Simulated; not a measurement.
**Convergence of a linear-scaling basis for NbH2(211) slab (936 atoms)**

The cell holds 936 atoms: 312 Nb and 624 H. Cell: a = 25.812 Å, b = 23.710 Å, c = 21.177 Å, α = 90.0°, β = 90.0°, γ = 90.0°. It derives from NbH2 (fluorite-type). fluorite-type NbH2 (a = 4.563 A), (211) slab of 13 repeat layers, 8 x 3 surface cells, 10 A of vacuum; not relaxed, displaced by a Gaussian of 0.02 A. Vacuum lies along c.

| Quantity | Value |
| --- | --- |
| method | Kohn-Sham DFT, PBE, PAW (set soft_2), plane waves (and 3 further levels or steps) |
| program | unnamed code |
| settings of one run | cutoff 420 eV, 1×1×1 k-mesh, Gaussian occupations, smearing width 0.05 eV, threads 32, repeats 1×1×1, PAW set soft 2 |
| cost | 12 runs, 5.9 min in all on 1 × NVIDIA GB200 with 32 threads of Arm Neoverse V2, shared host (the runs of this entry) |
| notes | One k-point samples the zone, so gaps and level spacings can miss the band edges. The program’s warnings: xc potential rough in thin density. The geometry was built by rule, was displaced at random and isn’t relaxed at this level: its force components are 0.38 eV/Å r.m.s. Beside vacuum, support functions can miss their usual error bounds without a warning. |
| free energy per atom | -1528.0766 eV/atom |
| r.m.s. force component | 0.3819 eV/Å |
| potential in mid-vacuum, over the Fermi level | 3.898 eV |
| wall time of the 11 DFT runs | 5.7 min |

Against plane waves at 750 eV, the forces differ by 0.43 meV/Å (0.11 %) with support functions medium, and by 0.057 meV/Å in the closest run (support functions high). At 936 atoms the fastest of the runs at a preset level, support functions low, takes 0.77 times the time of plane waves, in 27 SCF cycles against 10.

[Hosts, paths, dates, database ids (printed as entryN), source tags and the programs' standing remarks are cut or masked in the printed files.]
